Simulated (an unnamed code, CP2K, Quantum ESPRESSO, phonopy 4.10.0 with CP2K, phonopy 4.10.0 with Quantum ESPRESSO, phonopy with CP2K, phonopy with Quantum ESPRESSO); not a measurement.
# TiAl3 (Pm-3m): converging finite-displacement phonons

Which setting is enough for the force constants of TiAl3 (Pm-3m)?

Calculated with Quantum ESPRESSO 7.5; DFT LDA, plane waves, GBRV ultrasoft pseudopotentials (first level).

## 1. The starting structure

It takes space group Pm-3m (No. 221, cubic). The conventional cell has a = 3.956 Å, b = 3.956 Å, c = 3.956 Å, α = 90.00°, β = 90.00°, γ = 90.00°. Ti has 12 Al at 2.80 Å nearest. Nearest to Al lie 4 Ti at 2.80 Å and 8 Al at 2.80 Å. Farther neighbours are not listed.

## 2. A first look

A cheap run with smearing and empty bands tells whether the crystal has a gap, which sets the smearing width and the k meshes later on.

This step: DFT LDA, scalar-relativistic, plane waves, PAW; PAW set soft_1 (unnamed code).

input.yaml

```yaml
crystal:
  lattice:
    - [3.95567125, 0.0, 0.0]
    - [0.0, 3.95567125, 0.0]
    - [0.0, 0.0, 3.95567125]
  atoms:
    - { symbol: Ti, position: [0.0, 0.0, 0.0] }
    - { symbol: Al, position: [0.5, 0.5, 0.0] }
    - { symbol: Al, position: [0.5, 0.0, 0.5] }
    - { symbol: Al, position: [0.0, 0.5, 0.5] }
kpoints:
  mp_grid: { grid: [4, 4, 4] }
hamiltonian:
  xc: lda
  pseudopotentials: { kind: paw, paw: { folder: soft_1 }, xc_functional: pbe }
scf:
  occupations: { method: gaussian, width: 0.1 }
output:
  forces: true
  stress: true
  eigenvalues: true
```

Started as:

```
> dft run input.yaml --threads 2 --pin off --max-ram 5120MiB --backend cpu --events-out ev --progress --plain --runs-dir out
```

Numbers of over 12 decimals in the logs are rounded to 6 here.

What it wrote:

```text
Engine: dft, aarch64-unknown-linux-gnu
Pseudopotentials: kind: paw
Pseudopotential: Ti, paw, valence charge 12, recommended cutoff 420 eV (normal), soft_1/Ti.paw
Pseudopotential: Al, paw, valence charge 3, recommended cutoff 420 eV (normal), soft_1/Al.paw
Functional definition: SPW92
  exchange = slater_x
  correlation = pw_c
Crystal: 4 atoms, lattice volume = 61.896 Å³
Basis set: ecut = 420 eV, 1213 PW (Γ)
Bands: 15, of which v1, the nominal top of the filled ones, is band 11 counted from 1 (10 counted from 0)
Symmetry: 48 space group operations
Space group: Pm-3m (ITA 221), of the structure as read, at distance tolerance 4.0e-5 Å
k-points: 10 of 64
Non-local potential: Ti, projectors of the file, l = 0: 3, l = 1: 2, l = 2: 3, l = 3: 1
Non-local potential: Al, projectors of the file, l = 0: 2, l = 1: 2, l = 2: 1
PAW form: soft (Blöchl's): semilocal exchange-correlation on the pseudo side does not see the compensation charge
[...]
E_smearing   = -0.011658  (= −TS)
  E_closure    = 0.000000  (closes the sum)
  Σ components = -3990.530102   (vs F -3990.530102, Δ=0.00e0)
--- Forces (eV/Å), atoms counted from 1 ---
  atom   1  Ti     0.00000000    -0.00000000    -0.00000000
  atom   2  Al     0.00000000    -0.00000000    -0.00000000
  atom   3  Al     0.00000000    -0.00000000     0.00000000
  atom   4  Al    -0.00000000    -0.00000000     0.00000000
  max |Σ_I F_I| component: 7.72e-31 eV/Å
--- Stress (GPa, compression-positive) ---
       -3.678835      -0.000000       0.000000
       -0.000000      -3.678835       0.000000
        0.000000       0.000000      -3.678835
  P = ⅓ Tr σ = -3.6788 GPa (-36.788 kbar)
--- Band table (eV; the first three rows and the last of 10) ---
  k-point 0: bands = [... 7 lower, 8.0687, 8.0687, 8.0687, 10.3451, 10.3451, 10.3451, 10.9567, 14.2019]
  k-point 1: bands = [... 7 lower, 8.0167, 8.0167, 9.2724, 10.4629, 10.5423, 10.5423, 12.2765, 12.7255]
  k-point 2: bands = [... 7 lower, 7.9477, 8.0120, 10.5892, 10.9644, 10.9644, 11.1004, 11.2662, 11.4461]
  k-point 9: bands = [... 7 lower, 5.2703, 6.7533, 6.7533, 6.7533, 10.4056, 11.3522, 11.3522, 12.9639]
[key lines of the parts left out:]
SCF converged after 7 iterations
Free energy (F): -3990.530102 eV
Fermi energy:    10.357290 eV
```

Elapsed: 0.43 s, on 2 threads of Arm Neoverse V2, shared host; peak memory 0.27 GiB.

Worked out from the results:

```yaml
pressure: -3.679 GPa
volume_per_atom: 15.47 Å³
gap_on_the_k_mesh: 0 eV
```

No gap opens on this mesh, so smearing is kept; the start stands at -3.7 GPa.

## 3. The level's own cell, Quantum ESPRESSO LDA

A level has its own equilibrium cell, which is sought here; levels that aren't relaxed below take the first one's cell. Plane waves with GBRV ultrasoft potentials: the basis doesn't move with the atoms and converges with the cutoff.

This step: DFT LDA, plane waves, GBRV ultrasoft pseudopotentials (Quantum ESPRESSO 7.5).

relax.py

```python
import os
import numpy as np
from ase.io import read, write
from ase.calculators.espresso import Espresso, EspressoProfile
from ase.constraints import FixSymmetry
from ase.optimize import BFGS
from ase.filters import FrechetCellFilter

def calculator(label):
    return Espresso(profile=EspressoProfile(command='mpirun -n 2 pw.x -nk 2', pseudo_dir=os.path.abspath('pseudo')), directory=label,
                    pseudopotentials={'Ti': 'Ti.upf', 'Al': 'Al.upf'}, kpts=(10, 10, 10),
                    input_data=dict(ecutwfc=54.0, ecutrho=324.0, occupations='smearing', smearing='fd', degauss=0.00735, conv_thr=1e-10,
                                    mixing_beta=0.7, electron_maxstep=200, tprnfor=True, tstress=True))

atoms = read('POSCAR')
atoms.set_constraint(FixSymmetry(atoms, symprec=1e-3))
atoms.calc = calculator('relax')
opt = BFGS(FrechetCellFilter(atoms), trajectory='relax.traj')
if not opt.run(fmax=0.002, steps=80):
    raise RuntimeError('relaxation not converged')
print('cell', atoms.cell.cellpar().round(4), 'volume per atom', round(atoms.get_volume() / len(atoms), 4))
```

POSCAR

```
Ti Al
 1.0000000000000000
     3.9556712500000000    0.0000000000000000    0.0000000000000000
     0.0000000000000000    3.9556712500000000    0.0000000000000000
     0.0000000000000000    0.0000000000000000    3.9556712500000000
 Ti  Al 
   1   3
Direct
  0.0000000000000000  0.0000000000000000  0.0000000000000000
  0.5000000000000000  0.5000000000000000  0.0000000000000000
  0.5000000000000000  0.0000000000000000  0.5000000000000000
  0.0000000000000000  0.5000000000000000  0.5000000000000000
```

Started as:

```
> python relax.py
```

What it wrote:

```text
[clock times left out]
Step          Energy          fmax
BFGS:    0    -1895.139994        0.364025
BFGS:    1    -1895.145363        0.324284
BFGS:    2    -1895.165228        0.013860
BFGS:    3    -1895.165265        0.000439
cell [ 3.9105  3.9105  3.9105 90.     90.     90.    ] volume per atom 14.9504
```

The steps of the relaxation:

```tsv
step	energy less that of the first step (eV)	volume (Å³)
1	0.0000	61.90
2	-0.0054	61.65
3	-0.0252	59.72
4	-0.0253	59.80
```

```tsv
conventional cell, symmetrised	before	after	change
a (Å)	3.956	3.911	-1.1 %
b (Å)	3.956	3.911	-1.1 %
c (Å)	3.956	3.911	-1.1 %
volume (Å³/atom)	15.47	14.95	-3.4 %
```

Final coordinates:

```cif
data_structure
_symmetry_space_group_name_H-M 'P 1'
_symmetry_Int_Tables_number 1
_cell_length_a 3.9105
_cell_length_b 3.9105
_cell_length_c 3.9105
_cell_angle_alpha 90.000
_cell_angle_beta 90.000
_cell_angle_gamma 90.000
_cell_volume 59.80
loop_
_atom_site_label
_atom_site_type_symbol
_atom_site_fract_x
_atom_site_fract_y
_atom_site_fract_z
_atom_site_occupancy
Ti1 Ti 0.00000 0.00000 0.00000 1
Al2 Al 0.50000 0.50000 0.00000 1
Al3 Al 0.50000 0.00000 0.50000 1
Al4 Al 0.00000 0.50000 0.50000 1
```

Worked out from the results:

```
volume per atom : 14.95 Å³
```

The cutoff is raised for this step, since the stress converges more slowly than the forces and a low one would shrink the cell.

## 4. Forces on displaced atoms, Quantum ESPRESSO LDA (own cell)

At the zone centre all cells move alike, so single atoms of the unit cell are moved, by 0.02 Å along the few directions that symmetry leaves unlike. A plane-wave run of another program serves as the yardstick of the series.

forces.py

```python
import os
import numpy as np
from ase.io import read, write
from ase.calculators.espresso import Espresso, EspressoProfile
from glob import glob

def calculator(label):
    return Espresso(profile=EspressoProfile(command='mpirun -n 2 pw.x -nk 2', pseudo_dir=os.path.abspath('pseudo')), directory=label,
                    pseudopotentials={'Ti': 'Ti.upf', 'Al': 'Al.upf'}, kpts=(10, 10, 10),
                    input_data=dict(ecutwfc=40.0, ecutrho=240.0, occupations='smearing', smearing='fd', degauss=0.00735, conv_thr=1e-10,
                                    mixing_beta=0.7, electron_maxstep=200, tprnfor=True, tstress=False))

forces = []
for name in sorted(glob('POSCAR-*')):
    atoms = read(name, format='vasp')
    atoms.calc = calculator(name.replace('POSCAR', 'disp'))
    forces.append(atoms.get_forces())
    print(name, 'energy', round(atoms.get_potential_energy(), 6), 'eV  largest force', round(float(abs(forces[-1]).max()), 5), 'eV/A', flush=True)
np.save('forces.npy', np.array(forces))
```

POSCAR

```
Ti Al
 1.0000000000000000
     3.9105439000000000    0.0000000000000000    0.0000000000000000
     0.0000000000000000    3.9105439000000000    0.0000000000000000
     0.0000000000000000    0.0000000000000000    3.9105439000000000
 Ti  Al 
   1   3
Direct
  0.0000000000000000  0.0000000000000000  0.0000000000000000
  0.5000000000000000  0.5000000000000000  0.0000000000000000
  0.5000000000000000  0.0000000000000000  0.5000000000000000
  0.0000000000000000  0.5000000000000000  0.5000000000000000
```

displace.py

```python
import phonopy
from phonopy.interface.calculator import read_crystal_structure, write_supercells_with_displacements

cell, info = read_crystal_structure('POSCAR', interface_mode='vasp')
ph = phonopy.Phonopy(cell, supercell_matrix=[1, 1, 1], primitive_matrix='P')
ph.generate_displacements(distance=0.02)
write_supercells_with_displacements('vasp', ph.supercell, ph.supercells_with_displacements)
ph.save('phonopy_disp.yaml')
print(len(ph.supercells_with_displacements), 'displaced supercells of', len(ph.supercell), 'atoms')
```

Started as:

```
> python displace.py
> python forces.py
```

What it wrote:

```text
POSCAR-001 energy -1895.162479 eV  largest force 0.19207 eV/A
POSCAR-002 energy -1895.162885 eV  largest force 0.10797 eV/A
```

The largest force components lie between 0.11 and 0.19 eV/Å. The forces are taken at 40 Ry, well under the cutoff of the relaxation, so they carry a larger basis error.

## 5. Force constants by phonopy, Quantum ESPRESSO LDA (own cell)

Forces over shifts give the constants, symmetry fills in the rest, and the drift of the forces is removed so that the acoustic modes vanish at Γ.

phonons.py

```python
import numpy as np
import phonopy

ph = phonopy.load('phonopy_disp.yaml', produce_fc=False, is_nac=False)
f = np.load('forces.npy')
ph.forces = f - f.mean(axis=1, keepdims=True)
ph.produce_force_constants()
ph.symmetrize_force_constants()
ph.run_qpoints([[0, 0, 0]])
print('THz', np.round(ph.qpoints.frequencies[0], 3))
ph.set_irreps([0, 0, 0], degeneracy_tolerance=0.05)
ph.show_irreps()
```

Started as:

```
> python phonons.py
```

What it wrote:

```text
THz [-0.    -0.     0.     7.992  7.992  7.992  8.47   8.47   8.47  10.766
 10.766 10.766]

-------------------------------
  Irreducible representations
-------------------------------
q-point: [0. 0. 0.]
Point group: m-3m
Point group at q-point: m-3m

Original rotation matrices:

     1         2         3         4         5         6
 --------  --------  --------  --------  --------  --------
  1  0  0  -1  0  0   0 -1  0   0  1  0  -1  0  0   1  0  0
  0  1  0   0 -1  0   1  0  0  -1  0  0   0 -1  0   0  1  0
  0  0  1   0  0 -1   0  0  1   0  0 -1   0  0  1   0  0 -1

     7         8         9        10        11        12
 --------  --------  --------  --------  --------  --------
  0  1  0   0 -1  0   1  0  0  -1  0  0   0 -1  0   0  1  0
 -1  0  0   1  0  0   0 -1  0   0  1  0  -1  0  0   1  0  0
  0  0  1   0  0 -1   0  0 -1   0  0  1   0  0 -1   0  0  1

    13        14        15        16        17        18
 --------  --------  --------  --------  --------  --------
 -1  0  0   1  0  0   0  1  0   0 -1  0   0  0  1   0  0 -1
  0  1  0   0 -1  0   1  0  0  -1  0  0   1  0  0  -1  0  0
  0  0 -1   0  0  1   0  0 -1   0  0  1   0  1  0   0 -1  0

    19        20        21        22        23        24
 --------  --------  --------  --------  --------  --------
  0  0  1   0  0 -1   0  0  1   0  0 -1   0  0  1   0  0 -1
  0 -1  0   0  1  0  -1  0  0   1  0  0   0  1  0   0 -1  0
  1  0  0  -1  0  0   0 -1  0   0  1  0  -1  0  0   1  0  0

    25        26        27        28        29        30
 --------  --------  --------  --------  --------  --------
  0  0 -1   0  0  1   0  0 -1   0  0  1   0  0 -1   0  0  1
  1  0  0  -1  0  0   0 -1  0   0  1  0  -1  0  0   1  0  0
  0 -1  0   0  1  0  -1  0  0   1  0  0   0  1  0   0 -1  0

    31        32        33        34        35        36
 --------  --------  --------  --------  --------  --------
  0  0 -1   0  0  1   0  1  0   0 -1  0   1  0  0  -1  0  0
[...]
37        38        39        40        41        42
 --------  --------  --------  --------  --------  --------
[...]
43        44        45        46        47        48
 --------  --------  --------  --------  --------  --------
[...]
Transformation matrix:

 1.000  0.000  0.000
 0.000  1.000  0.000
 0.000  0.000  1.000

Rotation matrices after transformation matrix:

     E         i        C4        S4       C4^2       sgh
 --------  --------  --------  --------  --------  --------
[...]
C4        S4       C4^2       sgh       C2        sgd
 --------  --------  --------  --------  --------  --------
[...]
C4^2       sgh       C2        sgd       C3        S6
 --------  --------  --------  --------  --------  --------
[...]
C2        sgd       C3        S6        C4        S4
 --------  --------  --------  --------  --------  --------
[...]
C3        S6        C2        sgd       C3        S6
 --------  --------  --------  --------  --------  --------
[...]
C4        S4        C3        S6        C4        S4
 --------  --------  --------  --------  --------  --------
[...]
0  1  0   0 -1  0   0  0  1   0  0 -1   0  0  1   0  0 -1
  1  0  0  -1  0  0   1  0  0  -1  0  0   0 -1  0   0  1  0

    C3        S6        C2        sgd       C3        S6
 --------  --------  --------  --------  --------  --------
  0 -1  0   0  1  0  -1  0  0   1  0  0   0 -1  0   0  1  0
  0  0  1   0  0 -1   0  0  1   0  0 -1   0  0 -1   0  0  1
 -1  0  0   1  0  0   0  1  0   0 -1  0   1  0  0  -1  0  0

    C2        sgd       C3        S6        C4        S4
 --------  --------  --------  --------  --------  --------
 -1  0  0   1  0  0   0  1  0   0 -1  0   1  0  0  -1  0  0
  0  0 -1   0  0  1   0  0 -1   0  0  1   0  0 -1   0  0  1
  0 -1  0   0  1  0  -1  0  0   1  0  0   0  1  0   0 -1  0

Character table:

  1 (  -0.000): T1u
    ( 3,   0.0) ( 3, 180.0) ( 1,   0.0) ( 1, 180.0) ( 1, 180.0) ( 1,   0.0)
    ( 1,   0.0) ( 1, 180.0) ( 1, 180.0) ( 1,   0.0) ( 1, 180.0) ( 1,   0.0)
    ( 1, 180.0) ( 1,   0.0) ( 1, 180.0) ( 1,   0.0) ( 0,   0.0) ( 0,   0.0)
    ( 1, 180.0) ( 1,   0.0) ( 0,   0.0) ( 0,   0.0) ( 1,   0.0) ( 1, 180.0)
    ( 0,   0.0) ( 0,   0.0) ( 1, 180.0) ( 1,   0.0) ( 0,   0.0) ( 0,   0.0)
    ( 1,   0.0) ( 1, 180.0) ( 0,   0.0) ( 0,   0.0) ( 1,   0.0) ( 1, 180.0)
    ( 0,   0.0) ( 0,   0.0) ( 1, 180.0) ( 1,   0.0) ( 0,   0.0) ( 0,   0.0)
    ( 1, 180.0) ( 1,   0.0) ( 0,   0.0) ( 0,   0.0) ( 1,   0.0) ( 1, 180.0)

  4 (   7.992): T1u
    ( 3,   0.0) ( 3, 180.0) ( 1,   0.0) ( 1, 180.0) ( 1, 180.0) ( 1,   0.0)
    ( 1,   0.0) ( 1, 180.0) ( 1, 180.0) ( 1,   0.0) ( 1, 180.0) ( 1,   0.0)
    ( 1, 180.0) ( 1,   0.0) ( 1, 180.0) ( 1,   0.0) ( 0,   0.0) ( 0,   0.0)
    ( 1, 180.0) ( 1,   0.0) ( 0,   0.0) ( 0,   0.0) ( 1,   0.0) ( 1, 180.0)
    ( 0,   0.0) ( 0,   0.0) ( 1, 180.0) ( 1,   0.0) ( 0,   0.0) ( 0,   0.0)
    ( 1,   0.0) ( 1, 180.0) ( 0,   0.0) ( 0,   0.0) ( 1,   0.0) ( 1, 180.0)
    ( 0,   0.0) ( 0,   0.0) ( 1, 180.0) ( 1,   0.0) ( 0,   0.0) ( 0,   0.0)
    ( 1, 180.0) ( 1,   0.0) ( 0,   0.0) ( 0,   0.0) ( 1,   0.0) ( 1, 180.0)

  7 (   8.470): T2u
[...]
10 (  10.766): T1u
    ( 3,   0.0) ( 3, 180.0) ( 1,   0.0) ( 1, 180.0) ( 1, 180.0) ( 1,   0.0)
    ( 1,   0.0) ( 1, 180.0) ( 1, 180.0) ( 1,   0.0) ( 1, 180.0) ( 1,   0.0)
    ( 1, 180.0) ( 1,   0.0) ( 1, 180.0) ( 1,   0.0) ( 0,   0.0) ( 0,   0.0)
    ( 1, 180.0) ( 1,   0.0) ( 0,   0.0) ( 0,   0.0) ( 1,   0.0) ( 1, 180.0)
    ( 0,   0.0) ( 0,   0.0) ( 1, 180.0) ( 1,   0.0) ( 0,   0.0) ( 0,   0.0)
    ( 1,   0.0) ( 1, 180.0) ( 0,   0.0) ( 0,   0.0) ( 1,   0.0) ( 1, 180.0)
    ( 0,   0.0) ( 0,   0.0) ( 1, 180.0) ( 1,   0.0) ( 0,   0.0) ( 0,   0.0)
    ( 1, 180.0) ( 1,   0.0) ( 0,   0.0) ( 0,   0.0) ( 1,   0.0) ( 1, 180.0)
```

Worked out from the results:

* highest optical zone-centre mode (no LO-TO term): 359.1 cm⁻¹
* lowest optical zone-centre mode: 266.6 cm⁻¹

No LO-TO term; unit eigenvectors of the mass-weighted matrix. The modes at Γ (shares of kinetic energy by element, %):

```tsv
mode	frequency (cm⁻¹)	symmetry	Ti %	Al %
1	0.0	T1u	37	63
2	0.0	T1u	37	63
3	0.0	T1u	37	63
4	266.6	T1u	46	54
5	266.6	T1u	46	54
6	266.6	T1u	46	54
7	282.5	T2u	0	100
8	282.5	T2u	0	100
9	282.5	T2u	0	100
10	359.1	T1u	17	83
11	359.1	T1u	17	83
12	359.1	T1u	17	83
```

Displacements in mode 4 (266.6 cm⁻¹), the largest set to 1:
```
Ti1  0.06 -0.09 -0.70
Al2 -0.01  0.02  1.00
Al3 -0.01  0.14  0.12
Al4 -0.08  0.02  0.12
```

Displacements in mode 10 (359.1 cm⁻¹), the largest set to 1:
```
Ti1  0.18 -0.07 -0.58
Al2 -0.31  0.11 -0.96
Al3 -0.31 -0.11  1.00
Al4  0.30  0.11  1.00
```

The lowest optical mode at Γ lies at 267 cm⁻¹.

## 6. Displaced cells, shift 0.02 Å

A small shift can drown in the noise of the forces and a large one picks up anharmonic terms, so the shift is scanned. Gaussian orbitals (SZV-MOLOPT-SR-GTH) carry the states and a plane-wave grid the density; both limit the forces.

This step: DFT LDA, Gaussian and plane waves, SZV-MOLOPT-SR-GTH basis, GTH pseudopotentials (CP2K 2026.2).

forces.py

```python
import os
import numpy as np
from ase.io import read, write
from ase.units import Rydberg
from ase.calculators.cp2k import CP2K
from glob import glob

INP = '''&FORCE_EVAL
 &DFT
  &XC
   &XC_FUNCTIONAL PADE
   &END
  &END
  &MGRID
   REL_CUTOFF 60
  &END
  &QS
   EPS_DEFAULT 1E-12
  &END
  &KPOINTS
   SCHEME MONKHORST-PACK 12 12 12
   GAMMA_CENTERED T
  &END
  &SCF
   EPS_SCF 2E-8
   SCF_GUESS ATOMIC
   ADDED_MOS 8
   &DIAGONALIZATION
   &END
   &MIXING
    METHOD BROYDEN_MIXING
    ALPHA 0.2
    NBUFFER 10
   &END
   &SMEAR
    METHOD FERMI_DIRAC
    ELECTRONIC_TEMPERATURE 1160
   &END
  &END
 &END
&END'''

def calculator(label):
    return CP2K(command='mpirun -n 2 cp2k.psmp -s', label=label, xc=None, basis_set='SZV-MOLOPT-SR-GTH', basis_set_file='BASIS_MOLOPT',
                potential_file='GTH_POTENTIALS', pseudo_potential='GTH-PADE', cutoff=800 * Rydberg, max_scf=200,
                stress_tensor=False, print_level='MEDIUM', inp=INP)

forces = []
for name in sorted(glob('POSCAR-*')):
    atoms = read(name, format='vasp')
    atoms.calc = calculator(name.replace('POSCAR', 'disp'))
    forces.append(atoms.get_forces())
    print(name, 'energy', round(atoms.get_potential_energy(), 6), 'eV  largest force', round(float(abs(forces[-1]).max()), 5), 'eV/A', flush=True)
    atoms.calc.close()
np.save('forces.npy', np.array(forces))
```

POSCAR is that of step 4.

displace.py is that of step 4.

Started as:

```
> python displace.py
> python forces.py
```

What it wrote:

```text
POSCAR-001 energy -1752.307463 eV  largest force 0.18858 eV/A
POSCAR-002 energy -1752.30782 eV  largest force 0.11063 eV/A
```

The largest force components lie between 0.11 and 0.19 eV/Å.

## 7. From forces to phonons, shift 0.02 Å

phonons.py is that of step 5.

Started as:

```
> python phonons.py
```

What it wrote:

```text
THz [-0.     0.     0.     7.436  7.436  7.436  7.863  7.863  7.863 11.851
 11.851 11.851]

-------------------------------
  Irreducible representations
-------------------------------
q-point: [0. 0. 0.]
Point group: m-3m
Point group at q-point: m-3m

Original rotation matrices:

     1         2         3         4         5         6
 --------  --------  --------  --------  --------  --------
  1  0  0  -1  0  0   0 -1  0   0  1  0  -1  0  0   1  0  0
  0  1  0   0 -1  0   1  0  0  -1  0  0   0 -1  0   0  1  0
  0  0  1   0  0 -1   0  0  1   0  0 -1   0  0  1   0  0 -1

     7         8         9        10        11        12
 --------  --------  --------  --------  --------  --------
[...]
13        14        15        16        17        18
 --------  --------  --------  --------  --------  --------
[...]
37        38        39        40        41        42
[...]
43        44        45        46        47        48
[...]
Transformation matrix:

 1.000  0.000  0.000
 0.000  1.000  0.000
 0.000  0.000  1.000
[...]
C4^2       sgh       C2        sgd       C3        S6
[...]
C2        sgd       C3        S6        C4        S4
[...]
C3        S6        C2        sgd       C3        S6
[...]
C4        S4        C3        S6        C4        S4
[...]
C3        S6        C2        sgd       C3        S6
 --------  --------  --------  --------  --------  --------
[...]
C2        sgd       C3        S6        C4        S4
 --------  --------  --------  --------  --------  --------
[...]
0  0 -1   0  0  1   0  0 -1   0  0  1   0  0 -1   0  0  1
  0 -1  0   0  1  0  -1  0  0   1  0  0   0  1  0   0 -1  0

Character table:

  1 (  -0.000): T1u
    ( 3,   0.0) ( 3, 180.0) ( 1,   0.0) ( 1, 180.0) ( 1, 180.0) ( 1,   0.0)
    ( 1,   0.0) ( 1, 180.0) ( 1, 180.0) ( 1,   0.0) ( 1, 180.0) ( 1,   0.0)
    ( 1, 180.0) ( 1,   0.0) ( 1, 180.0) ( 1,   0.0) ( 0,   0.0) ( 0,   0.0)
[...]
4 (   7.436): T1u
[...]
7 (   7.863): T2u
[...]
10 (  11.851): T1u
[...]
( 0,   0.0) ( 0,   0.0) ( 1, 180.0) ( 1,   0.0) ( 0,   0.0) ( 0,   0.0)
    ( 1, 180.0) ( 1,   0.0) ( 0,   0.0) ( 0,   0.0) ( 1,   0.0) ( 1, 180.0)
```

The highest optical mode goes from 359 cm⁻¹ in the first run to 395 cm⁻¹ in the same cell.

[end of part 1 of 3]

[Host names and launcher messages were left out of these logs when they were recorded.]

[Logs are printed without paths, hosts, clocks, repeated set-up lines and the standing remarks that a program may print on its own settings, such as how far it seeks lower states.]

[Hosts, paths, dates, database ids (printed as entryN), source tags and the programs' standing remarks are cut or masked in the printed files.]
